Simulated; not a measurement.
# V_Li (site 1) (−1) in a 88-atom cell of Li5SbO5 (C2/m)

One charge state (−1) of a vacancy in Li5SbO5 (C2/m), run in a cell of 88 host atoms with 1 Li taken out.

Program: an electronic-structure code. Level of theory: plane-wave PAW DFT, PBEsol; relaxation and single points of a defect supercell at fixed charge in a uniform background. Results are calculated unless marked as measured.

## Step 1: Starting point

The cell holds 87 atoms: 39 Li, 8 Sb and 40 O. Cell: a = 10.478 Å, b = 10.478 Å, c = 11.601 Å, α = 107.4°, β = 107.4°, γ = 45.2°. It derives from Li5SbO5 (space group C2/m). Nearest the centre at fractional (0.656, 0.656, 0.570): O73 at 2.00 Å, O66 at 2.05 Å, O44 at 2.05 Å, O86 at 2.07 Å, O84 at 2.22 Å, Li25 at 2.62 Å, Li47 at 2.62 Å, Li60 at 2.67 Å. The cell carries charge −1.

Structure file:

```xyz
87
Lattice="9.6725 -4.0286 -0.0043 9.6725 4.0286 -0.0043 -3.7619 0.0000 10.9737" Properties=species:S:1:pos:R:3 pbc="T T T"
Li    1.5529    0.0000    3.6041
Li   -0.9405    0.0000    2.7434
Li    5.0423    0.0000    4.7159
Li    2.7493    0.0000    0.7667
Li    6.2387    0.0000    1.8784
Sb    0.0000    0.0000    0.0000
O    -0.1504    0.0000    4.5302
O     4.8363    0.0000   -0.0021
O     6.8633    0.0000    3.7355
O     0.9282    0.0000    1.7471
O     7.9420    0.0000    0.9524
Li   -0.3281    0.0000    9.0909
Li   -2.8214    0.0000    8.2302
Li    3.1614    0.0000   10.2027
Li    0.8683    0.0000    6.2535
Li    4.3578    0.0000    7.3653
Sb   -1.8809    0.0000    5.4868
O    -2.0313    0.0000   10.0170
O     2.9553    0.0000    5.4847
O     4.9824    0.0000    9.2223
O    -0.9527    0.0000    7.2339
O     6.0611    0.0000    6.4392
Li    6.3891    2.0143    3.6020
Li    3.8958    2.0143    2.7413
Li    9.8786    2.0143    4.7137
Li    7.5855    2.0143    0.7645
Li   11.0750    2.0143    1.8763
Sb    4.8363    2.0143   -0.0021
O     4.6858    2.0143    4.5281
O     9.6725    2.0143   -0.0043
O    11.6996    2.0143    3.7333
O     5.7645    2.0143    1.7450
O    12.7783    2.0143    0.9502
Li    4.5082    2.0143    9.0888
Li    2.0149    2.0143    8.2281
Li    7.9977    2.0143   10.2006
Li    5.7046    2.0143    6.2514
Li    9.1941    2.0143    7.3631
Sb    2.9553    2.0143    5.4847
O     2.8049    2.0143   10.0149
O     7.7916    2.0143    5.4826
O     9.8187    2.0143    9.2202
O     3.8836    2.0143    7.2318
O    10.8974    2.0143    6.4371
Li    6.3891   -2.0143    3.6020
Li    3.8958   -2.0143    2.7413
Li    9.8786   -2.0143    4.7137
Li    7.5855   -2.0143    0.7645
Li   11.0750   -2.0143    1.8763
Sb    4.8363   -2.0143   -0.0021
O     4.6858   -2.0143    4.5281
O     9.6725   -2.0143   -0.0043
O    11.6996   -2.0143    3.7333
O     5.7645   -2.0143    1.7450
O    12.7783   -2.0143    0.9502
Li    4.5082   -2.0143    9.0888
Li    2.0149   -2.0143    8.2281
Li    7.9977   -2.0143   10.2006
Li    5.7046   -2.0143    6.2514
Li    9.1941   -2.0143    7.3631
Sb    2.9553   -2.0143    5.4847
O     2.8049   -2.0143   10.0149
O     7.7916   -2.0143    5.4826
O     9.8187   -2.0143    9.2202
O     3.8836   -2.0143    7.2318
O    10.8974   -2.0143    6.4371
Li   11.2254    0.0000    3.5999
Li    8.7321    0.0000    2.7391
Li   14.7149    0.0000    4.7116
Li   12.4218    0.0000    0.7624
Li   15.9112    0.0000    1.8742
Sb    9.6725    0.0000   -0.0043
O     9.5221    0.0000    4.5259
O    14.5088    0.0000   -0.0064
O    16.5359    0.0000    3.7312
O    10.6008    0.0000    1.7428
O    17.6145    0.0000    0.9481
Li    9.3445    0.0000    9.0867
Li    6.8511    0.0000    8.2260
Li   12.8339    0.0000   10.1984
Li   14.0303    0.0000    7.3610
Sb    7.7916    0.0000    5.4826
O     7.6412    0.0000   10.0127
O    12.6279    0.0000    5.4804
O    14.6549    0.0000    9.2180
O     8.7198    0.0000    7.2296
O    15.7336    0.0000    6.4349
```

Known beforehand: the electronic dielectric constant, (3.28, 3.42, 3.24), and the static one, principal values (10.17, 11.71, 14.19), from a response run on this crystal (DFPT, PBEsol) at that run's own cell.

The cell's shortest repeat is 8.1 Å.

## Step 2: Relaxing the atoms, PBEsol

Each atom starts 0.05 Å or so off its site in a random direction: a symmetric start keeps its symmetry, and would miss off-centre moves and Jahn–Teller distortions. Forces are taken at one point at (¼, ¼, ¼). The cell holds 1 electron more than the neutral one, with a uniform background that keeps it neutral on the whole.

Input file qm1.relax/input.yaml:

```yaml
crystal:
  lattice:
    - [4.83626049, -2.01428815, -0.002135]
    - [4.83626049, 2.01428815, -0.002135]
    - [-1.88092547, 0.0, 5.48682516]
  atoms:
    - { symbol: Li, position: [0.28832333, 0.28832333, 0.65709259] }
    - { symbol: Li, position: [0.0, 0.0, 0.5] }
    - { symbol: Li, position: [0.6885477, 0.6885477, 0.86002782] }
    - { symbol: Li, position: [0.3114523, 0.3114523, 0.13997218] }
    - { symbol: Li, position: [0.71167667, 0.71167667, 0.34290741] }
    - { symbol: Sb, position: [0.0, 0.0, 0.0] }
    - { symbol: O, position: [0.14502679, 0.14502679, 0.82576217] }
    - { symbol: O, position: [0.5, 0.5, 0.0] }
    - { symbol: O, position: [0.84208943, 0.84208943, 0.68146151] }
    - { symbol: O, position: [0.15791057, 0.15791057, 0.31853849] }
    - { symbol: O, position: [0.85497321, 0.85497321, 0.17423783] }
  supercell: [2, 2, 2]
  defects: [{ vacancy: 80 }]
total_charge: -1
basis:
  ecutwfc: 420
  xc_grid: 2
hamiltonian:
  xc: pbesol
kpoints:
  mp_grid: { grid: [1, 1, 1], shift: [0.25, 0.25, 0.25] }
scf:
  occupations: { method: fixed }
  max_iter: 80
output:
  forces: true
  charged_corrections:
    epsilon: [3.28, 3.42, 3.24]
    static_epsilon: [[14.06, 0.0, 0.71], [0.0, 11.71, 0.0], [0.71, 0.0, 10.3]]
relax:
  f_tol: 0.02
  max_steps: 80
  random_displacement: { amplitude: 0.05, seed: 3415 }
checkpoint:
  write: "../qm1.relax.run"
  compress: false
  write_wavefunctions: true
  write_every: 100000
```

On the command line:

```sh
$ dft run input.yaml --threads 4 --pin off --max-ram 7536MiB --backend cpu --events-out ev --progress --plain --runs-dir out
```

Numbers of over 12 decimals in the logs are rounded to 6 here.

The log of the run:

```text
[... repeated set-up lines and file paths are left out, and long positions are rounded to six places ...]
Engine: dft, aarch64-unknown-linux-gnu
Pseudopotentials: kind: paw
Pseudopotential: Li, paw, valence charge 3, recommended cutoff 420 eV (normal), Li.paw
Pseudopotential: Sb, paw, valence charge 15, recommended cutoff 420 eV (normal), Sb.paw
Pseudopotential: O, paw, valence charge 6, recommended cutoff 420 eV (normal), O.paw
Functional definition: PBEsol
  exchange = pbesol_x
  correlation = pbesol_c
Crystal: 87 atoms, lattice volume = 855.080 Å³
Basis set: ecut = 420 eV, 16739 PW (Γ), exchange–correlation on 144×144×160 points (8 copies of the dense FFT grid, shifted against one another)
Bands: 326, of which v1, the nominal top of the filled ones, is band 239 counted from 1 (238 counted from 0)
Symmetry: 1 space group operations
k-points: 1
Non-local potential: Li, projectors of the file, l = 0: 3, l = 1: 2, l = 2: 1
Non-local potential: Sb, projectors of the file, l = 0: 2, l = 1: 2, l = 2: 2, l = 3: 2
Non-local potential: O, projectors of the file, l = 0: 2, l = 1: 2, l = 2: 1
PAW form: soft (Blöchl's): semilocal exchange-correlation on the pseudo side does not see the compensation charge
PAW frozen core: Sb, regenerated for the run's functional, and the local potential with it (the file was generated under x = pbe(κ = 0.804, μ = 0.219515), c = pbe(β = 0.066725))
PAW frozen core: O, regenerated for the run's functional, and the local potential with it (the file was generated under x = pbe(κ = 0.804, μ = 0.219515), c = pbe(β = 0.066725))
PAW one-centre angular grid: Li, 110 points (default); XC on 64 Gauss nodes
PAW one-centre angular grid: Sb, 590 points (default); XC on 64 Gauss nodes
PAW one-centre angular grid: O, 110 points (default); XC on 64 Gauss nodes
Initial density: superposition of atomic densities (neutral atoms scaled as one to the charged cell's electrons: chi_scale 0, normalization atom), corrected by the library's trained network
Initial wavefunctions: pseudopotential atomic-orbital guess
Functional: x = pbesol(κ = 0.804, μ = 0.123457), c = pbesol(β = 0.046)
SCF iter   1: F=—  HF=-81671.344191 eV  |F-HF|=—  |Δ(HF+E_count)|=         —  Δρ=1.63e-2  dr2=1.75e0  ethr=1.77e-3  ⟨swp⟩=5.0  Hψ=1017  notcnv=0  defer=84
preconditioner: auto → Resta (q_TF=auto, 2.476 Å⁻¹)  ε∞=3.2  [insulator: Δε(μ)=2.694 eV  Ē_g=15.204 eV  n_scr=210 (ndim 8)  ℏωp=22.7 eV  f_vac=0.091  ε∞_Penn≈3.2]
SCF iter   2: F=—  HF=-81670.806589 eV  |F-HF|=—  |Δ(HF+E_count)|=   5.38e-1  Δρ=3.21e-3  dr2=7.05e-2  ethr=3.67e-4  ⟨swp⟩=2.0  Hψ=450  notcnv=0  defer=85
SCF iter   3: F=—  HF=-81670.787859 eV  |F-HF|=—  |Δ(HF+E_count)|=   1.87e-2  Δρ=1.43e-3  dr2=1.89e-2  ethr=1.48e-5  ⟨swp⟩=2.0  Hψ=445  notcnv=0  defer=85
SCF iter   4: F=—  HF=-81670.783897 eV  |F-HF|=—  |Δ(HF+E_count)|=   3.96e-3  Δρ=3.90e-4  dr2=1.86e-3  ethr=3.96e-6  ⟨swp⟩=2.0  Hψ=440  notcnv=0  defer=85
SCF iter   5: F=—  HF=-81670.783694 eV  |F-HF|=—  |Δ(HF+E_count)|=   2.02e-4  Δρ=3.64e-4  dr2=1.06e-3  ethr=3.89e-7  ⟨swp⟩=2.0  Hψ=404  notcnv=0  defer=85
SCF iter   6: F=—  HF=-81670.783586 eV  |F-HF|=—  |Δ(HF+E_count)|=   1.08e-4  Δρ=8.08e-5  dr2=7.76e-5  ethr=2.23e-7  ⟨swp⟩=2.0  Hψ=401  notcnv=0  defer=85
SCF iter   7: F=—  HF=-81670.783667 eV  |F-HF|=—  |Δ(HF+E_count)|=   8.13e-5  Δρ=6.42e-5  dr2=3.10e-5  ethr=1.62e-8  ⟨swp⟩=2.0  Hψ=399  notcnv=0  defer=85
SCF iter   8: F=-81670.783673 eV  HF=-81670.783670 eV  |F-HF|=2.80e-6  |Δ(HF+E_count)|=   2.58e-6  Δρ=1.73e-5  dr2=2.85e-6  ethr=2.09e-9  ⟨swp⟩=3.0  Hψ=968  notcnv=0
SCF 1 converged in 8 iterations: F = -81670.783673 eV  dr2 = 2.85e-6
  greatest PAW one-centre occupation: 1.000 electrons in one spin orbital (limit 2), on the Li atom at site 14 (counted from 0), in its partial waves of l = 0
relax step   1: F+E_penalty+E_count = -81670.78367272 eV  Δ(F+E_penalty+E_count) = +0.000e0 eV  max|allowed force component| = 3.753e0 eV/Å  Δτ_max = 0.0000 Å  (8 SCF iters, dr2 threshold 1.00e-5 eV, accepted)
[... the SCF cycles and remarks between the steps are left out from here to the last step ...]
relax step   2: F+E_penalty+E_count = -81672.31651567 eV  Δ(F+E_penalty+E_count) = -1.533e0 eV  max|allowed force component| = 6.851e-1 eV/Å  Δτ_max = 0.1171 Å  (6 SCF iters, dr2 threshold 1.00e-4 eV, accepted)
relax step   3: F+E_penalty+E_count = -81672.68081874 eV  Δ(F+E_penalty+E_count) = -3.643e-1 eV  max|allowed force component| = 1.643e-1 eV/Å  Δτ_max = 0.2000 Å  (7 SCF iters, dr2 threshold 2.93e-5 eV, accepted)
relax step   4: F+E_penalty+E_count = -81672.71246450 eV  Δ(F+E_penalty+E_count) = -3.165e-2 eV  max|allowed force component| = 5.716e-2 eV/Å  Δτ_max = 0.1049 Å  (7 SCF iters, dr2 threshold 1.69e-6 eV, accepted)
relax step   5: F+E_penalty+E_count = -81672.72189496 eV  Δ(F+E_penalty+E_count) = -9.430e-3 eV  max|allowed force component| = 1.961e-2 eV/Å  Δτ_max = 0.1407 Å  (9 SCF iters, accepted)
relax step   6: F+E_penalty+E_count = -81672.70116972 eV  Δ(F+E_penalty+E_count) = +2.073e-2 eV  max|allowed force component| = 1.601e-1 eV/Å  Δτ_max = 0.1952 Å  (9 SCF iters, rejected (line search))
relax step   7: F+E_penalty+E_count = -81672.72330214 eV  Δ(F+E_penalty+E_count) = -1.407e-3 eV  max|allowed force component| = 1.680e-2 eV/Å  Δτ_max = 0.0318 Å  (9 SCF iters, accepted)
relax step   8: F+E_penalty+E_count = -81672.72343055 eV  Δ(F+E_penalty+E_count) = -1.284e-4 eV  max|allowed force component| = 2.006e-2 eV/Å  Δτ_max = 0.0528 Å  (8 SCF iters, accepted)
SCF iter   1: F=—  HF=-81672.725068 eV  |F-HF|=—  |Δ(HF+E_count)|=         —  Δρ=7.18e-4  dr2=2.15e-3  ethr=4.17e-6  ⟨swp⟩=4.0  Hψ=563  notcnv=0  defer=85
SCF iter   2: F=—  HF=-81672.724863 eV  |F-HF|=—  |Δ(HF+E_count)|=   2.06e-4  Δρ=3.78e-4  dr2=6.78e-4  ethr=4.49e-7  ⟨swp⟩=1.0  Hψ=334  notcnv=0  defer=83
SCF iter   3: F=—  HF=-81672.724867 eV  |F-HF|=—  |Δ(HF+E_count)|=   4.65e-6  Δρ=2.03e-4  dr2=2.97e-4  ethr=1.42e-7  ⟨swp⟩=2.0  Hψ=402  notcnv=0  defer=83
SCF iter   4: F=—  HF=-81672.724791 eV  |F-HF|=—  |Δ(HF+E_count)|=   7.66e-5  Δρ=3.24e-5  dr2=5.87e-6  ethr=6.22e-8  ⟨swp⟩=2.0  Hψ=401  notcnv=0  defer=83
SCF iter   5: F=—  HF=-81672.724226 eV  |F-HF|=—  |Δ(HF+E_count)|=   5.65e-4  Δρ=1.49e-5  dr2=1.39e-6  ethr=1.23e-9  ⟨swp⟩=2.0  Hψ=482  notcnv=0  defer=83
SCF iter   6: F=—  HF=-81672.724226 eV  |F-HF|=—  |Δ(HF+E_count)|=   2.84e-7  Δρ=5.60e-6  dr2=2.20e-7  ethr=2.91e-10  ⟨swp⟩=2.0  Hψ=401  notcnv=0  defer=83
SCF iter   7: F=-81672.724227 eV  HF=-81672.724226 eV  |F-HF|=1.51e-8  |Δ(HF+E_count)|=   7.14e-8  Δρ=1.74e-6  dr2=2.50e-8  ethr=2.09e-11  ⟨swp⟩=3.0  Hψ=798  notcnv=0
SCF 9 converged in 7 iterations: F = -81672.724227 eV  dr2 = 2.50e-8
relax step   9: F+E_penalty+E_count = -81672.72422651 eV  Δ(F+E_penalty+E_count) = -7.960e-4 eV  max|allowed force component| = 7.968e-3 eV/Å  Δτ_max = 0.0139 Å  (7 SCF iters, accepted)
NSCF: frozen V_eff on 1 k-points
the band table was solved once a step of the walk had ended and its energy, with any forces and stress, was formed, with the checks that follow a solve (1517 applications of the Hamiltonian). They found nothing against the state; [...]
SCF converged after 7 iterations
Free energy (F): -81672.724227 eV
Harris-Foulkes:  -81672.724226 eV  (|F-HF|=1.51e-8)
Internal energy: -81672.724227 eV  (E = F + TS)
E sigma→0 (E₀):  -81672.724227 eV
Fermi energy:    5.014702 eV
--- Per-component energies (eV) ---
  E_band       = -5047.788746
  E_kinetic    = 9619.472713
  E_local      = -36232.765258  (includes V_loc(G=0)·N_el)
  E_nonlocal   = 3636.502538
  E_hartree    = 14509.256362
  E_xc         = -4476.884052
  E_vxc        = -5117.704810  (∫ρ·V_xc dr)
  E_paw        = -42938.910379  (= ΣΔE_a)
  E_vpaw       = -5971.897259  (= ΣTr[D̂ρ^β])
  E_aug_tail   = 0.098538  (compensation charges beyond the density's cutoff)
  E_ewald      = -25793.561061
  E_core_change = 4.066372  (= ΣΔE_core)
  E_smearing   = -0.000000  (= −TS)
  E_closure    = -0.000000  (closes the sum)
  E_deformation_potential = -16.289231  (in the stress; not in F)
  Σ components = -81672.724227   (vs F -81672.724227, Δ=0.00e0)
--- Forces (eV/Å), atoms counted from 1 ---
  atom   1  Li     0.00000819    -0.00079815     0.00146811
  atom   2  Li    -0.00100278     0.00038457    -0.00112089
  [... 22 atoms left out ...]
  atom  25  Li     0.00213467     0.00020420     0.00121654
  [... 12 atoms left out ...]
  atom  38  Li     0.00286382     0.00163274    -0.00016654
  [... 5 atoms left out ...]
  atom  44  O     -0.00199929     0.00145329     0.00155615
  [... 2 atoms left out ...]
  atom  47  Li     0.00050189    -0.00131527     0.00149613
  [... 12 atoms left out ...]
  atom  60  Li     0.00130779    -0.00141209    -0.00028249
  [... 5 atoms left out ...]
  atom  66  O     -0.00180130     0.00014041    -0.00078931
  atom  67  Li     0.00047638     0.00168150     0.00206155
  [... 5 atoms left out ...]
  atom  73  O      0.00135252     0.00150853    -0.00118102
  [... 10 atoms left out ...]
  atom  84  O      0.00085272    -0.00109498    -0.00003778
  [... 1 atom left out ...]
  atom  86  O     -0.00075704     0.00056199    -0.00076713
  [... 1 atom left out ...]
  max |Σ_I F_I| component: 1.23e-5 eV/Å
--- Charged-cell corrections in eV (Makov–Payne, q = -1.000 e, ε = [[14.060, 0.000, 0.710], [0.000, 11.710, 0.000], [0.710, 0.000, 10.300]]) ---
  F (periodic)     = -81672.724227  (uncorrected; the corrections below are reported, never added to it)
  E_corr1          = +0.174125  (monopole, q²α_M/2ε̄L, of the cell on which ε is isotropic)
  F Makov-Payne    = -81672.550101  (F + E_corr1; no measured alignment; for a localised charge, not one spread in a band: unchecked)
  no potential alignment in this run, which stands beside a crystal: run the host's input off dft write-host-input, and read the two finished runs by dft place-levels (neither reads a slab, a wire or a sheet, whose cell leaves a vacuum)
--- Band table (eV) ---
  k-point 0: bands = ["-37.5837", "-37.5814", "-37.5393", "-37.5308", [... 318 left out ...] "17.1025", "17.1495", "17.2482", "17.3850"]
--- Relaxed structure (9 steps of the walk, 8 accepted, 0 SCFs on fresh bases) ---
  F+E_penalty+E_count = -81672.72422651 eV   max|allowed force component| = 7.968e-3 eV/Å
  atoms:
    - { symbol: Li, position: [0.145454, 0.147328, 0.334035] }
    - { symbol: Li, position: [-0.006332, 0.007109, 0.251594] }
    [... 22 atoms left out ...]
    - { symbol: Li, position: [0.356935, 0.834935, 0.435119] }
    [... 12 atoms left out ...]
    - { symbol: Li, position: [0.369938, 0.851213, 0.671421] }
    [... 5 atoms left out ...]
    - { symbol: O, position: [0.409274, 0.950481, 0.588572] }
    [... 2 atoms left out ...]
    - { symbol: Li, position: [0.838336, 0.356504, 0.437008] }
    [... 12 atoms left out ...]
    - { symbol: Li, position: [0.837766, 0.375484, 0.665545] }
    [... 5 atoms left out ...]
    - { symbol: O, position: [0.950167, 0.408939, 0.589099] }
    - { symbol: Li, position: [0.642216, 0.640961, 0.332023] }
    [... 5 atoms left out ...]
    - { symbol: O, position: [0.572074, 0.564197, 0.406952] }
    [... 10 atoms left out ...]
    - { symbol: O, position: [0.760647, 0.761293, 0.508917] }
    [... 1 atom left out ...]
    - { symbol: O, position: [0.560626, 0.584751, 0.663826] }
    [... 1 atom left out ...]
```

It took 2.3 min on 4 threads of Arm Neoverse V1, shared host; peak memory 1.9 GiB.

The steps of the relaxation:

```tsv
step	energy less that of the first step (eV)	largest force component (eV/Å)
1	0.0000	3.7531
2	-1.5328	0.6851
3	-1.8971	0.1643
4	-1.9288	0.0572
5	-1.9382	0.0196
6	-1.9175	0.1601
7	-1.9396	0.0168
8	-1.9398	0.0201
9	-1.9406	0.0080
```

Relaxation step 6 was tried and not accepted.

The atoms that moved most (Å, from the sites as typed, ahead of the random displacement, the mean shift of all atoms taken out):

```tsv
atom	dx	dy	dz	length
O19	0.084	-0.004	-0.231	0.246
O84	0.179	-0.002	0.099	0.204
O74	0.004	0.000	0.196	0.196
O41	-0.032	0.003	-0.188	0.191
O63	0.034	-0.004	0.186	0.189
O30	0.002	0.003	0.183	0.183
O52	-0.021	-0.001	-0.179	0.180
O8	-0.002	0.004	-0.179	0.179
```

The largest force component ends at 0.0080 eV/Å, within the tolerance of 0.02 eV/Å. The energy fell by 1.94 eV, counted from the randomly displaced start.

Neighbours of the ideal centre at the end:

```tsv
atom	distance (Å)
O73	2.090
O86	2.216
O66	2.225
O44	2.226
O84	2.363
Li60	2.507
Li47	2.508
Li25	2.514
Li38	2.564
```

(Continued in part 2 of 2.)

[Logs are printed without paths, hosts, clocks, repeated set-up lines and the standing remarks that a program may print on its own settings, such as how far it seeks lower states.]

[Hosts, paths, dates, database ids (printed as entryN), source tags and the programs' standing remarks are cut or masked in the printed files.]

[A defect's name tells the site on which it was built; relaxed atoms can leave that site.]

[For some hosts the program warned that the k-mesh of the response run may be too coarse for force constants and the static dielectric constant; such warnings are not shown here.]
